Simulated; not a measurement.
# How fast states decay through Hf2N2O

Wanted: the complex bands of Hf2N2O across its gap.

Method: PBE DFT, plane waves, PAW files, in the first sound run; inputs show where later runs differ.

## 1. Set-up

The structure is monoclinic, space group P2_1/m (No. 11). Conventional cell: a = 4.273 Å, b = 3.437 Å, c = 8.679 Å, α = 90.00°, β = 100.15°, γ = 90.00°. Hf has 6 N at 2.11 to 2.44 Å nearest. Hf has 3 O at 2.01 to 2.21 Å and 4 N at 2.17 to 2.62 Å nearest. Nearest to N lie 4 Hf at 2.11 to 2.32 Å. N has 6 Hf at 2.13 to 2.62 Å nearest. Nearest to O lie 3 Hf at 2.01 to 2.21 Å. Farther neighbours and most contacts between anions are not listed.

As a file:

```cif
data_structure
_symmetry_space_group_name_H-M 'P2_1/m'
_symmetry_Int_Tables_number 11
_cell_length_a 4.2731
_cell_length_b 3.4371
_cell_length_c 8.6790
_cell_angle_alpha 90.000
_cell_angle_beta 100.146
_cell_angle_gamma 90.000
_cell_volume 125.48
loop_
_atom_site_label
_atom_site_type_symbol
_atom_site_symmetry_multiplicity
_atom_site_Wyckoff_symbol
_atom_site_fract_x
_atom_site_fract_y
_atom_site_fract_z
_atom_site_occupancy
Hf1 Hf 2 e 0.21181 0.75000 0.89380 1
Hf2 Hf 2 e 0.37471 0.75000 0.32929 1
N1 N 2 e 0.17164 0.25000 0.75110 1
N2 N 2 e 0.28397 0.25000 0.09719 1
O1 O 2 e 0.68774 0.75000 0.56092 1
```

## 2. The bulk crystal and its band edges

The energy window and the wavevectors of the next steps follow from the band edges, so these are searched first, off the mesh as well.

Input file input.yaml:

```yaml
crystal:
  lattice:
    - [4.273118, 0.0, 0.0]
    - [0.0, 3.437084, 0.0]
    - [-1.528903, 0.0, 8.543279]
  atoms:
    - { symbol: Hf, position: [0.211813, 0.75, 0.893803] }
    - { symbol: Hf, position: [0.374712, 0.75, 0.32929] }
    - { symbol: Hf, position: [0.625288, 0.25, 0.67071] }
    - { symbol: Hf, position: [0.788187, 0.25, 0.106197] }
    - { symbol: "N", position: [0.171644, 0.25, 0.7511] }
    - { symbol: "N", position: [0.283972, 0.25, 0.097189] }
    - { symbol: "N", position: [0.716028, 0.75, 0.902811] }
    - { symbol: "N", position: [0.828356, 0.75, 0.2489] }
    - { symbol: O, position: [0.68774, 0.75, 0.560924] }
    - { symbol: O, position: [0.31226, 0.25, 0.439076] }
kpoints:
  mp_grid: { grid: [5, 7, 3] }
  band_path: { path: [VBM, CBM], npoints: 30 }
scf:
  occupations: { method: fixed }
hamiltonian:
  xc: pbe
output:
  eigenvalues: true
```

Launch:

```sh
$ dft run input.yaml --threads 2 --pin off --max-ram 4096MiB --backend cpu --events-out ev --progress --plain --runs-dir out
```

Numbers of over 12 decimals in the logs are rounded to 6 here.

What it wrote:

```text
Engine: dft, aarch64-unknown-linux-gnu
Pseudopotentials: kind: paw
Pseudopotential: Hf, paw, valence charge 26, recommended cutoff 420 eV (normal), Hf.paw
Pseudopotential: N, paw, valence charge 5, recommended cutoff 420 eV (normal), N.paw
Pseudopotential: O, paw, valence charge 6, recommended cutoff 420 eV (normal), O.paw
Functional definition: PBE
  parameter kappa = 0.804
  parameter beta = 0.066725
  exchange = pbe_x(kappa = kappa, mu = beta*pi^2/3)
  correlation = pbe_c(beta = beta)
Crystal: 10 atoms, lattice volume = 125.476 Å³
Basis set: ecut = 420 eV, 2467 PW (Γ)
Bands: 82, of which v1, the nominal top of the filled ones, is band 68 counted from 1 (67 counted from 0)
Symmetry: 4 space group operations
Space group: P21/m (ITA 11), of the structure as read, at distance tolerance 5.0e-5 Å
k-points: 32 of 105
Non-local potential: Hf, projectors of the file, l = 0: 3, l = 1: 2, l = 2: 2, l = 3: 3
Non-local potential: N, projectors of the file, l = 0: 2, l = 1: 2, l = 2: 1
Non-local potential: O, projectors of the file, l = 0: 2, l = 1: 2, l = 2: 1
PAW form: soft (Blöchl's): semilocal exchange-correlation on the pseudo side does not see the compensation charge
PAW one-centre angular grid: Hf, 590 points (default); XC on 64 Gauss nodes
PAW one-centre angular grid: N, 110 points (default); XC on 64 Gauss nodes
PAW one-centre angular grid: O, 110 points (default); XC on 64 Gauss nodes
Initial density: superposition of atomic densities (neutral atoms: chi_scale 0, normalization atom), corrected by the library's trained network
Initial wavefunctions: pseudopotential atomic-orbital guess
Functional: x = pbe(κ = 0.804, μ = 0.219515), c = pbe(β = 0.066725)
SCF iter   1: F=—  HF=-65572.167554 eV  |F-HF|=—  |Δ(HF+E_count)|=         —  Δρ=5.40e-3  dr2=1.43e-1  ethr=1.77e-3  ⟨swp⟩=4.0  Hψ=7268  notcnv=0  defer=357
preconditioner: auto → Resta (q_TF=auto, 2.765 Å⁻¹)  ε∞=5.5  [insulator: Δε(μ)=1.131 eV  Ē_g=17.590 eV  n_scr=44 (ndim 8)  ℏωp=37.5 eV  f_vac=0.065  ε∞_Penn≈5.5]
SCF iter   2: F=—  HF=-65572.145969 eV  |F-HF|=—  |Δ(HF+E_count)|=   2.16e-2  Δρ=2.71e-3  dr2=1.79e-2  ethr=1.05e-4  ⟨swp⟩=2.0  Hψ=3673  notcnv=0  defer=377
SCF iter   3: F=—  HF=-65572.142893 eV  |F-HF|=—  |Δ(HF+E_count)|=   3.08e-3  Δρ=1.12e-3  dr2=4.18e-3  ethr=1.32e-5  ⟨swp⟩=2.3  Hψ=3399  notcnv=0  defer=384
SCF iter   4: F=—  HF=-65572.142221 eV  |F-HF|=—  |Δ(HF+E_count)|=   6.72e-4  Δρ=4.83e-4  dr2=3.08e-4  ethr=3.08e-6  ⟨swp⟩=2.1  Hψ=2999  notcnv=0  defer=384
SCF iter   5: F=—  HF=-65572.142205 eV  |F-HF|=—  |Δ(HF+E_count)|=   1.61e-5  Δρ=1.77e-4  dr2=3.91e-5  ethr=2.26e-7  ⟨swp⟩=2.0  Hψ=4563  notcnv=0  defer=377
SCF iter   6: F=—  HF=-65572.142190 eV  |F-HF|=—  |Δ(HF+E_count)|=   1.48e-5  Δρ=6.79e-5  dr2=6.32e-6  ethr=2.88e-8  ⟨swp⟩=2.0  Hψ=4796  notcnv=0  defer=238
SCF iter   7: F=—  HF=-65572.142190 eV  |F-HF|=—  |Δ(HF+E_count)|=   2.71e-7  Δρ=2.99e-5  dr2=1.45e-6  ethr=4.65e-9  ⟨swp⟩=2.0  Hψ=4042  notcnv=0  defer=238
SCF iter   8: F=—  HF=-65572.142191 eV  |F-HF|=—  |Δ(HF+E_count)|=   9.21e-7  Δρ=2.26e-5  dr2=7.24e-7  ethr=1.06e-9  ⟨swp⟩=2.0  Hψ=4243  notcnv=0  defer=238
SCF iter   9: F=-65572.142191 eV  HF=-65572.142191 eV  |F-HF|=3.86e-8  |Δ(HF+E_count)|=   5.79e-9  Δρ=4.18e-6  dr2=3.14e-8  ethr=7.35e-11  ⟨swp⟩=8.3  Hψ=9891  notcnv=0
SCF 1 converged in 9 iterations: F = -65572.142191 eV  dr2 = 3.14e-8
  greatest PAW one-centre occupation: 0.999 electrons in one spin orbital (limit 2), on the Hf atom at site 2 (counted from 0), in its partial waves of l = 0
NSCF: frozen V_eff on 80 k-points
NSCF: frozen V_eff on 80 k-points
[...]
SCF converged after 9 iterations
Free energy (F): -65572.142191 eV
Harris-Foulkes:  -65572.142191 eV  (|F-HF|=3.86e-8)
Internal energy: -65572.142191 eV  (E = F + TS)
E sigma→0 (E₀):  -65572.142191 eV
Fermi energy:    16.062707 eV
--- Per-component energies (eV) ---
  E_band       = 77.844723
  E_kinetic    = 2559.926695
  E_local      = -23769.909547  (includes V_loc(G=0)·N_el)
  E_nonlocal   = -4694.337957
  E_hartree    = 10998.045733
  E_xc         = -1589.321236
  E_vxc        = -1560.310834  (∫ρ·V_xc dr)
  E_paw        = -28535.202732  (= ΣΔE_a)
  E_vpaw       = 5546.373117  (= ΣTr[D̂ρ^β])
  E_aug_tail   = 0.005341  (compensation charges beyond the density's cutoff)
  E_ewald      = -20541.348487
  E_smearing   = -0.000000  (= −TS)
  E_closure    = -0.000000  (closes the sum)
  Σ components = -65572.142191   (vs F -65572.142191, Δ=0.00e0)
--- Band table (eV; the first three rows and the last of 32) ---
  k-point 0: bands = [... 64 lower, 14.9710, 15.5847, 15.7498, 16.0627, 18.2609, 18.6715, 19.3162, 19.4654, ... 10 higher]
  k-point 1: bands = [... 64 lower, 14.5945, 15.1238, 15.7793, 16.0578, 18.3519, 18.9616, 19.3300, 19.3753, ... 10 higher]
  k-point 2: bands = [... 64 lower, 14.9177, 14.9962, 15.7008, 15.7640, 18.2893, 18.6403, 18.9853, 19.8837, ... 10 higher]
  k-point 31: bands = [... 64 lower, 14.5377, 14.7307, 15.2901, 15.4580, 19.9745, 20.0415, 20.1609, 20.2150, ... 10 higher]
```

The job ended after 3.1 min (2 threads of Arm Neoverse N1, shared host; peak memory 0.63 GiB).

Numbers from this step:

```
free energy         : -65572.1422 eV
Fermi energy        : 16.06 eV
gap on the k-mesh   : 1.238 eV
gap on path         : 1.187 eV, by band count; negative where bands overlap
direct gap on path  : 1.783 eV
edge places on path : 0, 0.6950 1/A along the path
```

Electronic bands along the path, in eV, zero at the Fermi level (highest filled level under fixed occupations); v1 is the highest filled band, c1 the lowest empty one:

```tsv
point	v4	v3	v2	v1	c1	c2	c3	c4
VBM	-1.09	-0.48	-0.31	0.00	2.20	2.61	3.25	3.40
halfway	-1.41	-1.17	-0.45	-0.33	1.88	2.79	3.03	3.61
CBM	-1.03	-0.92	-0.90	-0.68	1.19	2.16	3.57	3.91
```

The searched edges give 1.19 eV, under the 1.24 eV of the mesh, which misses an edge.

## 3. Complex bands

This step: PBE DFT, plane waves, PAW files; complex bands by layer matching along the plane's normal.

The same crystal is laid in a cell whose first two vectors span the (100) plane (indices of the standard conventional cell, whose axes can be ordered otherwise than in the bulk input). At fixed energy and wavevector in the plane the solver finds all kz, real and complex. A few wavevectors are listed, (0, 0), (0.3802, 0) and (0.5, 0) in units of the plane's reciprocal vectors; the slowest state needn't be among them.

Input file input.yaml:

```yaml
crystal:
  lattice:
    - [3.437084, 0.0, 0.0]
    - [0.0, 8.6790068819, 0.0]
    - [0.0, -0.7527569708, 4.2062922372]
  atoms:
    - { symbol: Hf, position: [0.75, 0.893803, 0.211813] }
    - { symbol: Hf, position: [0.75, 0.32929, 0.374712] }
    - { symbol: Hf, position: [0.25, 0.67071, 0.625288] }
    - { symbol: Hf, position: [0.25, 0.106197, 0.788187] }
    - { symbol: "N", position: [0.25, 0.7511, 0.171644] }
    - { symbol: "N", position: [0.25, 0.097189, 0.283972] }
    - { symbol: "N", position: [0.75, 0.902811, 0.716028] }
    - { symbol: "N", position: [0.75, 0.2489, 0.828356] }
    - { symbol: O, position: [0.75, 0.560924, 0.68774] }
    - { symbol: O, position: [0.25, 0.439076, 0.31226] }
kpoints:
  mp_grid: { grid: [7, 3, 5] }
scf:
  occupations: { method: fixed }
hamiltonian:
  xc: pbe
output:
  eigenvalues: true
  transmission:
    leads: [[0, 0]]
    kpoints: [[0.0, 0.0], [0.3802, 0.0], [0.5, 0.0]]
    e_range: [-1.0, 2.19]
    de: 0.05
```

What it wrote:

```text
[...]
Crystal: 10 atoms, lattice volume = 125.476 Å³
Basis set: ecut = 420 eV, 2467 PW (Γ)
Bands: 82, of which v1, the nominal top of the filled ones, is band 68 counted from 1 (67 counted from 0)
Symmetry: 4 space group operations
[...]
k-points: 32 of 105
[...]
SCF iter   1: F=—  HF=-65572.167491 eV  |F-HF|=—  |Δ(HF+E_count)|=         —  Δρ=5.40e-3  dr2=1.43e-1  ethr=1.77e-3  ⟨swp⟩=4.0  Hψ=7318  notcnv=0  defer=352
[...]
SCF iter   9: F=-65572.142191 eV  HF=-65572.142191 eV  |F-HF|=4.00e-8  |Δ(HF+E_count)|=   1.65e-8  Δρ=4.25e-6  dr2=3.33e-8  ethr=7.35e-11  ⟨swp⟩=8.4  Hψ=10006  notcnv=0
SCF 1 converged in 9 iterations: F = -65572.142191 eV  dr2 = 3.33e-8
[...]
transmission: 6 of 18 steps passed
transmission: 12 of 18 steps passed
transmission: 18 of 18 steps passed
SCF converged after 9 iterations
Free energy (F): -65572.142191 eV
[...]
Internal energy: -65572.142191 eV  (E = F + TS)
E sigma→0 (E₀):  -65572.142191 eV
Fermi energy:    16.062711 eV
[...]
--- Band table (eV; the first three rows and the last of 32) ---
  k-point 0: bands = [... 64 lower, 14.9710, 15.5847, 15.7498, 16.0627, 18.2609, 18.6715, 19.3163, 19.4654, ... 10 higher]
  k-point 1: bands = [... 64 lower, 14.6967, 14.9586, 15.1796, 15.6052, 18.8157, 19.2741, 19.4227, 19.6224, ... 10 higher]
  k-point 2: bands = [... 64 lower, 14.3838, 14.5768, 15.0019, 15.3278, 18.8311, 19.0109, 20.1290, 20.2767, ... 10 higher]
  k-point 31: bands = [... 64 lower, 14.4084, 14.8832, 15.2808, 15.5487, 18.2298, 18.5659, 19.7468, 20.0563, ... 10 higher]
--- Transmission ---
  basis      : 263 plane waves across, 6 finite elements along
  points     : 3, as listed
  energies   : 64 from -1.000000 to 2.150000 eV about the Fermi level, 0.050000 eV apart; the leads are filled to 0.619056 eV, and channels, transmission and decay are at 0.600000 eV
  crystal 0  : N4Hf4O2, at the sites [0, 0], period 4.2063 Å: whole cells are its period
    offset         : up to 0.0000 Å between an atom of the period and one for which it stands
    channels       : 0.000000e0 a spin
    conductance    : none, the energies end too early or step too widely for 300 K: set another output.transmission.e_range or a lower de, or, where they end at an eighth of basis.ecutwfc, a higher one
    slowest decay  : 0.1546 /Å at (0.0000, 0.0000)
```

It took 5.8 min on 2 threads; peak memory 1.1 GiB.

Numbers from this step:

- level to which the leads are filled: 0.6191 eV from the Fermi level
- decay constant at the filling level, zone centre: 0.1546 Å⁻¹
- decay constant at the filling level, slowest listed point: 0.1546 Å⁻¹

K parallel (0, 0); values up to 1.5 1/Å, a degenerate pair printed once or twice; energies at which all values exceed this have no row. Table of Im kz of the slowest decaying states by energy, zero at the highest filled level on the SCF mesh:

```tsv
energy (eV)	decay 1 (Å⁻¹)	decay 2 (Å⁻¹)	decay 3 (Å⁻¹)	decay 4 (Å⁻¹)
-1.00	0.113	0.205	0.352	0.416
-0.85	0.106	0.209	0.389	0.443
-0.75	0.199	0.413	0.457	0.552
-0.60	0.161	0.447	0.474	0.554
-0.50	0.0833	0.467	0.484	0.553
-0.35	0.141	0.491	0.495	0.545
-0.25	0.0787	0.192	0.501	0.503
-0.10	0.136	0.235	0.508	0.517
0.00	0.00932	0.159	0.253	0.511
0.15	0.0817	0.183	0.273	0.515
0.25	0.104	0.195	0.283	0.517
0.40	0.129	0.207	0.293	0.513
0.50	0.143	0.213	0.298	0.508
0.65	0.160	0.218	0.304	0.497
0.75	0.170	0.219	0.306	0.487
0.90	0.183	0.219	0.308	0.474
1.00	0.191	0.217	0.308	0.466
1.15	0.201	0.211	0.306	0.453
1.25	0.206	0.208	0.304	0.444
1.40	0.196	0.216	0.300	0.430
1.50	0.187	0.221	0.297	0.420
1.65	0.171	0.228	0.290	0.404
1.75	0.158	0.232	0.285	0.393
1.90	0.132	0.238	0.275	0.373
2.00	0.110	0.241	0.267	0.356
2.15	0.0554	0.245	0.252	0.328
```

K parallel (0.3802, 0); values up to 1.5 1/Å, a degenerate pair printed once or twice; energies at which all values exceed this have no row. Table of Im kz of the slowest decaying states by energy, zero at the highest filled level on the SCF mesh:

```tsv
energy (eV)	decay 1 (Å⁻¹)	decay 2 (Å⁻¹)	decay 3 (Å⁻¹)	decay 4 (Å⁻¹)
-1.00	0.0409	0.126	0.197	0.247
-0.85	0.0216	0.0823	0.121	0.440
-0.70	0.116	0.129	0.445	0.555
-0.55	0.0971	0.158	0.202	0.446
-0.35	0.145	0.171	0.184	0.257
-0.20	0.170	0.197	0.214	0.285
-0.05	0.190	0.206	0.242	0.306
0.00	0.196	0.209	0.250	0.312
0.10	0.208	0.213	0.264	0.323
0.25	0.217	0.223	0.28	0.336
0.40	0.218	0.236	0.293	0.347
0.60	0.216	0.252	0.307	0.359
0.75	0.188	0.235	0.264	0.314
0.90	0.146	0.258	0.276	0.320
1.05	0.100	0.271	0.294	0.325
1.20	0.281	0.306	0.328	0.380
1.35	0.288	0.299	0.331	0.382
1.50	0.291	0.293	0.332	0.384
1.70	0.250	0.301	0.331	0.385
1.85	0.203	0.310	0.330	0.384
2.00	0.147	0.318	0.327	0.383
2.15	0.0433	0.323	0.324	0.382
```

K parallel (0.3802, 0). Re kz of states that move upwards against energy, zero at the highest filled level on the SCF mesh:

```tsv
energy (eV)	channel 1 (Å⁻¹)	channel 2 (Å⁻¹)	channel 3 (Å⁻¹)
-1.00	-0.178	-0.105	0.239
-0.85	0.341	-	-
-0.70	-0.592	-0.0336	0.205
-0.55	-0.411	0.357	-
-0.40	-	-	-
-0.25	-	-	-
-0.10	-	-	-
0.00	-	-	-
0.05	-	-	-
0.20	-	-	-
0.35	-	-	-
0.50	-	-	-
0.65	-	-	-
0.80	-	-	-
0.95	-	-	-
1.10	-	-	-
1.25	0.0692	-	-
1.40	0.128	-	-
1.55	0.169	-	-
1.70	0.203	-	-
1.85	0.234	-	-
2.00	0.262	-	-
2.15	0.289	-	-
```

K parallel (0.5, 0); values up to 1.5 1/Å, a degenerate pair printed once or twice; energies at which all values exceed this have no row. The Im kz of the slowest decaying states by energy, zero at the highest filled level on the SCF mesh:

```tsv
energy (eV)	decay 1 (Å⁻¹)	decay 2 (Å⁻¹)	decay 3 (Å⁻¹)	decay 4 (Å⁻¹)
-1.000	0.133	0.232	0.292	0.729
-0.800	0.171	0.296	0.744	1.11
-0.600	0.128	0.296	0.757	1.04
-0.400	0.106	0.171	0.292	0.767
-0.200	0.200	0.206	0.281	0.775
0.000	0.246	0.251	0.780	0.938
0.200	0.254	0.276	0.784	0.917
0.400	0.255	0.298	0.786	0.898
0.600	0.252	0.314	0.786	0.881
0.800	0.245	0.325	0.784	0.864
1.000	0.224	0.245	0.334	0.780
1.200	0.161	0.275	0.339	0.775
1.400	0.0847	0.289	0.343	0.769
1.600	0.299	0.344	0.760	0.802
1.800	0.308	0.344	0.750	0.785
2.000	0.316	0.341	0.738	0.769
```

At the listed wavevectors the last open channel is at -0.05 eV and the next at +1.20 eV on the grid. At +0.60 eV, the grid energy nearest the filling level (the middle of the gap on the SCF mesh), the slowest state at the listed wavevectors decays with κ = 0.155 Å⁻¹, its amplitude falling by e over 6.5 Å. Through 1 nm of this crystal that state's transmission falls by exp(−2 × 0.155 Å⁻¹ × 10 Å) = 0.045.

## 4. Decay over the two-dimensional zone

The listed points could miss the slowest state, so one energy near mid-gap is solved on a mesh of 20×8.

Edit input.yaml of step 3 so:

```diff
@@ -24,6 +24,2 @@
   eigenvalues: true
-  transmission:
-    leads: [[0, 0]]
-    kpoints: [[0.0, 0.0], [0.3802, 0.0], [0.5, 0.0]]
-    e_range: [-1.0, 2.19]
-    de: 0.05
+  transmission: { leads: [[0, 0]], kmesh: [20, 8], e_range: [0.59, 0.6], de: 0.05 }
```

What it wrote:

```text
[...]
Crystal: 10 atoms, lattice volume = 125.476 Å³
Basis set: ecut = 420 eV, 2467 PW (Γ)
Bands: 82, of which v1, the nominal top of the filled ones, is band 68 counted from 1 (67 counted from 0)
Symmetry: 4 space group operations
[...]
k-points: 32 of 105
[...]
SCF iter   1: F=—  HF=-65572.167491 eV  |F-HF|=—  |Δ(HF+E_count)|=         —  Δρ=5.40e-3  dr2=1.43e-1  ethr=1.77e-3  ⟨swp⟩=4.0  Hψ=7318  notcnv=0  defer=352
[...]
SCF iter   9: F=-65572.142191 eV  HF=-65572.142191 eV  |F-HF|=4.00e-8  |Δ(HF+E_count)|=   1.65e-8  Δρ=4.25e-6  dr2=3.33e-8  ethr=7.35e-11  ⟨swp⟩=8.4  Hψ=10006  notcnv=0
SCF 1 converged in 9 iterations: F = -65572.142191 eV  dr2 = 3.33e-8
[...]
transmission: 48 of 330 steps passed
transmission: 72 of 330 steps passed
[...]
transmission: 330 of 330 steps passed
SCF converged after 9 iterations
Free energy (F): -65572.142191 eV
[...]
Internal energy: -65572.142191 eV  (E = F + TS)
E sigma→0 (E₀):  -65572.142191 eV
Fermi energy:    16.062711 eV
[...]
--- Band table (eV; the first three rows and the last of 32) ---
  k-point 0: bands = [... 64 lower, 14.9710, 15.5847, 15.7498, 16.0627, 18.2609, 18.6715, 19.3163, 19.4654, ... 10 higher]
  k-point 1: bands = [... 64 lower, 14.6967, 14.9586, 15.1796, 15.6052, 18.8157, 19.2741, 19.4227, 19.6224, ... 10 higher]
  k-point 2: bands = [... 64 lower, 14.3838, 14.5768, 15.0019, 15.3278, 18.8311, 19.0109, 20.1290, 20.2767, ... 10 higher]
  k-point 31: bands = [... 64 lower, 14.4084, 14.8832, 15.2808, 15.5487, 18.2298, 18.5659, 19.7468, 20.0563, ... 10 higher]
--- Transmission ---
  basis      : 263 plane waves across, 6 finite elements along
  points     : 55, standing for a mesh of 20 x 8
  energies   : 1 from 0.590000 to 0.590000 eV about the Fermi level; the leads are filled to 0.619056 eV, and channels, transmission and decay are at 0.590000 eV
  crystal 0  : N4Hf4O2, at the sites [0, 0], period 4.2063 Å: whole cells are its period
[...]
channels       : 0.000000e0 a spin
    conductance    : none, crystal 0 has no channel at the energies, or these end too early or step too widely for 300 K: set another output.transmission.e_range or a lower de, or, where they end at an eighth of basis.ecutwfc, a higher one
    slowest decay  : 0.1535 /Å at (0.0000, 0.0000)
```

Wall time 6.1 min (2 threads); peak memory 1 GiB; 8.8 min of CPU time.

Numbers from this step:

```
least decay constant on the mesh : 0.1535 Å⁻¹
```

Slowest decay constant (1/Å; 0 where a channel is open) over k1 and k2. At 0.5900 eV from the Fermi level.

Values, 8 rows by 16 columns, each cell a mean:
```
0.264 0.232 0.216 0.216 0.233 0.241 0.214 0.174 0.156 0.181 0.219 0.245 0.227 0.216 0.218 0.236
0.250 0.219 0.204 0.208 0.228 0.232 0.209 0.174 0.156 0.180 0.213 0.235 0.222 0.206 0.205 0.223
0.244 0.215 0.202 0.208 0.227 0.228 0.206 0.175 0.157 0.180 0.211 0.231 0.222 0.206 0.202 0.219
0.248 0.226 0.217 0.217 0.228 0.227 0.206 0.175 0.157 0.180 0.210 0.230 0.225 0.217 0.217 0.228
0.244 0.215 0.202 0.208 0.227 0.228 0.206 0.175 0.157 0.180 0.211 0.231 0.222 0.206 0.202 0.219
0.250 0.219 0.204 0.208 0.228 0.232 0.209 0.174 0.156 0.180 0.213 0.235 0.222 0.206 0.205 0.223
0.264 0.232 0.216 0.216 0.233 0.241 0.214 0.174 0.156 0.181 0.219 0.245 0.227 0.216 0.218 0.236
0.277 0.248 0.233 0.229 0.238 0.251 0.224 0.175 0.156 0.182 0.233 0.251 0.234 0.229 0.234 0.251
```
Columns: k1 (b1) from -0.5 to 0.45; rows upwards: k2 (b2) from -0.5 to 0.375.

The least value on the mesh is 0.153 Å⁻¹ at +0.59 eV. At that energy the listed points give about 0.153 Å⁻¹ by interpolation, so the mesh holds no clearly slower state.

(Part 1 of 2 ends here.)

[Logs are printed without paths, hosts, clocks, repeated set-up lines and the standing remarks that a program may print on its own settings, such as how far it seeks lower states.]

[Hosts, paths, dates, database ids (printed as entryN), source tags and the programs' standing remarks are cut or masked in the printed files.]
